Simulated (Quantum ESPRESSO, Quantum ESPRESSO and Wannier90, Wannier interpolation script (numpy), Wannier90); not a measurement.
**Pb: Hall response under strain**

Aim: follow the Hall conductivities of Pb as the cell is strained.

Method: PBE, plane waves, spinors with spin–orbit coupling; Wannier interpolation, in Quantum ESPRESSO and Wannier90.

Report form: the programs' logs are mostly left out.

## (1) The starting structure

It takes space group Fm-3m (No. 225, cubic). The conventional cell has a = 4.950 Å, b = 4.950 Å, c = 4.950 Å, α = 90.00°, β = 90.00°, γ = 90.00°. Nearest to Pb lie 12 Pb at 3.50 Å.

Structure file:

```cif
data_structure
_symmetry_space_group_name_H-M 'Fm-3m'
_symmetry_Int_Tables_number 225
_cell_length_a 4.9500
_cell_length_b 4.9500
_cell_length_c 4.9500
_cell_angle_alpha 90.000
_cell_angle_beta 90.000
_cell_angle_gamma 90.000
_cell_volume 121.29
loop_
_atom_site_label
_atom_site_type_symbol
_atom_site_symmetry_multiplicity
_atom_site_Wyckoff_symbol
_atom_site_fract_x
_atom_site_fract_y
_atom_site_fract_z
_atom_site_occupancy
Pb1 Pb 4 a 0.00000 0.00000 0.00000 1
```

The cell is taken from the Crystallography Open Database. 

## (2) Self-consistent run, Quantum ESPRESSO

A spin Hall current needs spin–orbit coupling here, so the states are spinors from the start. The run fixes the density and the energy scale for the windows of the Wannier step.

Input file scf.in:

```
&control
  calculation = 'scf', prefix = 'w', outdir = './tmp', pseudo_dir = './pseudo'
/
&system
  ibrav = 0, nat = 1, ntyp = 1
  ecutwfc = 48
  occupations = 'smearing', smearing = 'fd', degauss = 0.003675
  nbnd = 21
  noncolin = .true., lspinorb = .true.
/
&electrons
  conv_thr = 1e-09, mixing_beta = 0.4, mixing_mode = 'plain', electron_maxstep = 100
/
CELL_PARAMETERS angstrom
 0.00000000 2.47502000 2.47502000
 2.47502000 0.00000000 2.47502000
 2.47502000 2.47502000 0.00000000
ATOMIC_SPECIES
 Pb 1.0 Pb.upf
ATOMIC_POSITIONS crystal
 Pb 0.00000000 0.00000000 0.00000000
K_POINTS automatic
 7 7 7 0 0 0
```

On the command line:

```sh
OMP_NUM_THREADS=1 mpirun -n 4 pw.x -nk 4 -in scf.in > scf.out
```

It took 3.2 s on 4 MPI ranks of Arm Neoverse V2, shared host.

Numbers from this step:

* Fermi energy: 11.25 eV

The run, held to time reversal, converged; its Fermi energy lies at 11.25 eV on this program's zero.

## (3) Non-self-consistent run

This interface needs every point of a uniform mesh, without symmetry, and many empty states for the outer window.

Input file nscf.in:

```
&control
  calculation = 'nscf', prefix = 'w', outdir = './tmp', pseudo_dir = './pseudo', verbosity = 'low'
/
&system
  ibrav = 0, nat = 1, ntyp = 1
  ecutwfc = 48
  occupations = 'smearing', smearing = 'fd', degauss = 0.003675
  nbnd = 24
  noncolin = .true., lspinorb = .true.
  nosym = .true., noinv = .true.
/
&electrons
  conv_thr = 1e-09, mixing_beta = 0.4, mixing_mode = 'plain', electron_maxstep = 100, diago_full_acc = .true.
/
CELL_PARAMETERS angstrom
 0.00000000 2.47502000 2.47502000
 2.47502000 0.00000000 2.47502000
 2.47502000 2.47502000 0.00000000
ATOMIC_SPECIES
 Pb 1.0 Pb.upf
ATOMIC_POSITIONS crystal
 Pb 0.00000000 0.00000000 0.00000000
K_POINTS crystal
125
 0.0000000000 0.0000000000 0.0000000000 0.00800000
 0.0000000000 0.0000000000 0.2000000000 0.00800000
 0.0000000000 0.0000000000 0.4000000000 0.00800000
 ... (the rest of the uniform mesh)
```

On the command line:

```sh
OMP_NUM_THREADS=1 mpirun -n 4 pw.x -nk 4 -in nscf.in > nscf.out
```

Run time: 21 s. Hardware: 4 MPI ranks.

## (4) Overlaps, projections and spin matrices

Overlaps between neighbouring points give spreads and the position operator; the spin matrices serve the spin current.

Input file pw2wan.in:

```
&inputpp
  outdir = './tmp', prefix = 'w', seedname = 'w'
  write_mmn = .true., write_amn = .true., write_spn = .true., spn_formatted = .true.
/
```

On the command line:

```sh
OMP_NUM_THREADS=1 mpirun -n 4 pw2wannier90.x -in pw2wan.in > pw2wannier90.out
```

Elapsed: 4.7 s, on 4 MPI ranks.

## (5) Wannier90

Wannier90 first disentangles the subspace, then fixes the gauge.

Input file w.win:

```
num_wann = 8
num_bands = 14
exclude_bands = 1-10
dis_win_max = 22.68
dis_froz_max = 12.99
dis_num_iter = 200
dis_conv_tol = 1e-7
dis_mix_ratio = 0.8
num_iter = 200
conv_tol = 1e-6
conv_window = 4
num_print_cycles = 50
guiding_centres = true
spinors = true
spn_formatted = true
write_u_matrices = true
begin projections
f=0.000000,0.000000,0.000000:s;p
end projections
begin unit_cell_cart
ang
 0.00000000 2.47502000 2.47502000
 2.47502000 0.00000000 2.47502000
 2.47502000 2.47502000 0.00000000
end unit_cell_cart
begin atoms_frac
Pb 0.00000000 0.00000000 0.00000000
end atoms_frac
mp_grid = 5 5 5
begin kpoints
 0.0000000000 0.0000000000 0.0000000000
 0.0000000000 0.0000000000 0.2000000000
 0.0000000000 0.0000000000 0.4000000000
 ... (the rest of the uniform mesh)
end kpoints
```

On the command line:

```sh
OMP_NUM_THREADS=1 mpirun -n 4 wannier90.x w > wannier90.out
```

Numbers from this step:

```yaml
gauge_invariant_spread: 13.34 Å²
diagonal_spread: 0.002961 Å²
off_diagonal_spread: 6.348 Å²
total_spread: 19.69 Å²
```

Interpolated by postw90 (geninterp) along a path through the zone, the model misses the run's bands near the Fermi energy by 191 meV r.m.s. (368 meV at most).

## (6) Interpolation on dense meshes

Now the model is summed over the zone. Several meshes show the convergence; the finer ones use the symmetry of the state to skip equivalent points.

A script takes Wannier90's subspace and gauge as they are, with no iterations of its own, and reads the exact spin matrices. Pairs of states closer than 0.02 eV are damped in the spin and orbital sums (the key broadening serves the optics alone). Meshes are rounded to multiples of the Wannier mesh, and the results are averaged over the point group, which imposes its zeros and equalities. 

Input file berry.in:

```
seed = w
model = wannier90
reduce_mesh = true
fermi_energy = 11.25177
temperature = 100
threads = 4
electrons = 4
meshes = 35 35 35  75 75 75  110 110 110
outer_window = -0.48 22.68
frozen_window = -0.48 12.99
broadening = 0.2
```

On the command line:

```sh
python berry.py berry.in
```

Elapsed: 3.2 s, on 4 threads; peak memory 0.09 GiB; 10 s of CPU time.

The model misses the run's bands near the Fermi energy by more than 50 meV r.m.s. or 400 meV, so its sums are not taken as properties.

Numbers from this step:

| Item | Value |
| --- | --- |
| least singular value of the projections | 0.5934 |
| miss along the path near the Fermi energy, r.m.s. | 0.1909 eV |
| miss along the path near the Fermi energy, largest | 0.3678 eV |

## (7) The state with spin–orbit coupling, Quantum ESPRESSO

The cell is changed (volume strain +0.060, counted from the unstrained cell), and the chain is run anew.

The cell differs from the one that the last finished run ended in (a 3.500 → 3.569 Å, b 3.500 → 3.569 Å, c 3.500 → 3.569 Å).

Changes to scf.in since step 2:

```diff
@@ -14,5 +14,5 @@
 CELL_PARAMETERS angstrom
- 0.00000000 2.47502000 2.47502000
- 2.47502000 0.00000000 2.47502000
- 2.47502000 2.47502000 0.00000000
+ 0.00000000 2.52356213 2.52356213
+ 2.52356213 0.00000000 2.52356213
+ 2.52356213 2.52356213 0.00000000
 ATOMIC_SPECIES
```

On the command line:

```sh
OMP_NUM_THREADS=1 mpirun -n 4 pw.x -nk 4 -in scf.in > scf.out
```

Wall time 3.2 s (4 MPI ranks).

This step gave:

- Fermi energy: 10.41 eV

The run, held to time reversal, converged; its Fermi energy lies at 10.41 eV on this program's zero.

## (8) Subspace and localisation

Wannier90 is run for this member, with up to 200 localisation steps.

Changes to w.win since step 5:

```diff
@@ -3,4 +3,4 @@
 exclude_bands = 1-10
-dis_win_max = 22.68
-dis_froz_max = 12.99
+dis_win_max = 21.47
+dis_froz_max = 12.1
 dis_num_iter = 200
@@ -21,5 +21,5 @@
 ang
- 0.00000000 2.47502000 2.47502000
- 2.47502000 0.00000000 2.47502000
- 2.47502000 2.47502000 0.00000000
+ 0.00000000 2.52356213 2.52356213
+ 2.52356213 0.00000000 2.52356213
+ 2.52356213 2.52356213 0.00000000
 end unit_cell_cart
```

On the command line:

```sh
OMP_NUM_THREADS=1 mpirun -n 4 wannier90.x w > wannier90.out
```

This step gave:

```
gauge-invariant spread : 13.53 Å²
diagonal spread        : 0.003067 Å²
off-diagonal spread    : 6.380 Å²
total spread           : 19.92 Å²
```

Interpolated by postw90 (geninterp) along a path through the zone, the model misses the run's bands near the Fermi energy by 172 meV r.m.s. (347 meV at most).

## (9) Interpolation on dense meshes

The same sums are made on Wannier90's model.

Input file berry.in:

```
seed = w
model = wannier90
reduce_mesh = true
fermi_energy = 10.41242
temperature = 100
threads = 4
electrons = 4
meshes = 35 35 35  70 70 70  110 110 110
outer_window = -0.96 21.47
frozen_window = -0.96 12.1
broadening = 0.2
```

On the command line:

```sh
python berry.py berry.in
```

Elapsed: 3.1 s, on 4 threads; peak memory 0.09 GiB; 9.9 s of CPU time.

The model misses the run's bands near the Fermi energy by more than 50 meV r.m.s. or 400 meV, so its sums are not taken as properties.

Numbers from this step:

* least singular value of the projections: 0.5971
* miss along the path near the Fermi energy, r.m.s.: 0.1717 eV
* miss along the path near the Fermi energy, largest: 0.3472 eV

## (10) SCF on spinors, Quantum ESPRESSO

The cell is changed (axial strain +0.040, counted from the unstrained cell), and the chain is run anew.

The cell differs from the one that the last finished run ended in (a 3.569 → 3.538 Å, b 3.569 → 3.538 Å, c 3.569 → 3.432 Å, α 60.0 → 61.0°, β 60.0 → 61.0°, γ 60.0 → 58.0°).

Changes to scf.in since step 7:

```diff
@@ -14,5 +14,5 @@
 CELL_PARAMETERS angstrom
- 0.00000000 2.52356213 2.52356213
- 2.52356213 0.00000000 2.52356213
- 2.52356213 2.52356213 0.00000000
+ 0.00000000 2.42695678 2.57402080
+ 2.42695678 0.00000000 2.57402080
+ 2.42695678 2.42695678 0.00000000
 ATOMIC_SPECIES
```

On the command line:

```sh
OMP_NUM_THREADS=1 mpirun -n 4 pw.x -nk 4 -in scf.in > scf.out
```

Wall time 5.5 s (4 MPI ranks); 22 s of CPU time.

Numbers from this step:

* Fermi energy: 11.39 eV

The run, held to time reversal, converged; its Fermi energy lies at 11.39 eV on this program's zero.

## (11) Subspace and localisation

Changes to w.win since step 8:

```diff
@@ -3,4 +3,4 @@
 exclude_bands = 1-10
-dis_win_max = 21.47
-dis_froz_max = 12.1
+dis_win_max = 22.76
+dis_froz_max = 12.78
 dis_num_iter = 200
@@ -21,5 +21,5 @@
 ang
- 0.00000000 2.52356213 2.52356213
- 2.52356213 0.00000000 2.52356213
- 2.52356213 2.52356213 0.00000000
+ 0.00000000 2.42695678 2.57402080
+ 2.42695678 0.00000000 2.57402080
+ 2.42695678 2.42695678 0.00000000
 end unit_cell_cart
```

On the command line:

```sh
OMP_NUM_THREADS=1 mpirun -n 4 wannier90.x w > wannier90.out
```

Numbers from this step:

```
gauge-invariant spread : 13.32 Å²
diagonal spread        : 0.008228 Å²
off-diagonal spread    : 3.459 Å²
total spread           : 16.79 Å²
```

Interpolated by postw90 (geninterp) along a path through the zone, the model misses the run's bands near the Fermi energy by 260 meV r.m.s. (506 meV at most).

## (12) Berry-phase sums

Input file berry.in:

```
seed = w
model = wannier90
reduce_mesh = true
fermi_energy = 11.39069
temperature = 100
threads = 4
electrons = 4
meshes = 35 35 35  75 75 75  110 110 110
outer_window = -0.48 22.76
frozen_window = -0.48 12.78
broadening = 0.2
```

On the command line:

```sh
python berry.py berry.in
```

The job ended after 5.2 s (4 threads; peak memory 0.09 GiB; 18 s of CPU time).

The model misses the run's bands near the Fermi energy by more than 50 meV r.m.s. or 400 meV, so its sums are not taken as properties.

This step gave:

```
least singular value of the projections            : 0.5874
miss along the path near the Fermi energy, r.m.s.  : 0.2595 eV
miss along the path near the Fermi energy, largest : 0.5064 eV
```

## (13) Outcome

```yaml
comparison: none obtained
```

In words: Fewer than two runs gave values that stand (unstrained: the model missed its limits, volume strain +0.060: the model missed its limits and axial strain +0.040: the model missed its limits), so the series gives no comparison.

[Logs and program files are shortened in this print: banners, set-up blocks, solver, clock and traceback lines can be left out without a mark of their own.]

[Logs are printed without paths, hosts, clocks, repeated set-up lines and the standing remarks that a program may print on its own settings, such as how far it seeks lower states.]

[Hosts, paths, dates, database ids (printed as entryN), source tags and the programs' standing remarks are cut or masked in the printed files.]

[Where a cell is said to come from a database of computed structures, the database is the Materials Project.]

[Lattice constants of own cells that a recipe calls measured were typed without a cited source.]

[This study's Quantum ESPRESSO runs used version 7.5.]
